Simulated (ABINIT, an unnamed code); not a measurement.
Planning a run of ABINIT 10.8.3 on KCl (Pm-3m). The input:

```
acell 3*1.0 Angstrom
rprim 
  3.839196000000 0.000000000000 0.000000000000
  0.000000000000 3.839196000000 0.000000000000
  0.000000000000 0.000000000000 3.839196000000
ntypat 2
znucl 19 17
natom 2
typat 1 2
xred 
  0.000000000000 0.000000000000 0.000000000000
  0.500000000000 0.500000000000 0.500000000000
pp_dirpath "pseudos"
pseudos "K.upf, Cl.upf"
ecut 32
ngkpt 4 4 4
nshiftk 1
shiftk 0 0 0
kptopt 1
chksymbreak 0
istwfk *1
occopt 1
irdwfk 1
optdriver 4
nband 76
gwcalctyp 0
ecutsigx 32
symsigma 0
nkptgw 2
kptgw 
  0.5000000000 0.5000000000 0.0000000000
  0.0000000000 0.0000000000 0.0000000000
bdgw 
  6 10
  6 11
ecuteps 5.2
irdscr 1
ppmodel 1
indata_prefix "in"
outdata_prefix "out"
tmpdata_prefix "tmp"
```

```sh
OMP_NUM_THREADS=1 mpirun -n 4 abinit run.abi > log
```

How long will it take on 4 MPI ranks of Arm Neoverse V1, shared host, and how much memory?

It took 31 s; on shared hardware allow 15 s to 61 s. Peak host memory was 0.7 GiB.

[Paths, hosts, dates, memory and timing lines, banners, echoed tables and standing remarks are left out of the program output.]

[Logs are printed without paths, hosts, clocks, repeated set-up lines and the standing remarks that a program may print on its own settings, such as how far it seeks lower states.]

[Runs of the session that timed out or met a known fault of the program may be left out.]

[Hosts, paths, dates, database ids (printed as entryN), source tags and the programs' standing remarks are cut or masked in the printed files.]

[G0W0 gaps are taken among the corrected bands and points alone; a level outside them can change the order at an edge.]

[Where the unnamed code stands beside ABINIT at settings called matched, ABINIT's density can come from a denser mesh and the files from another edition; pairs whose starting gaps differed by over 0.03 eV were left out, so agreement reads better than it is.]
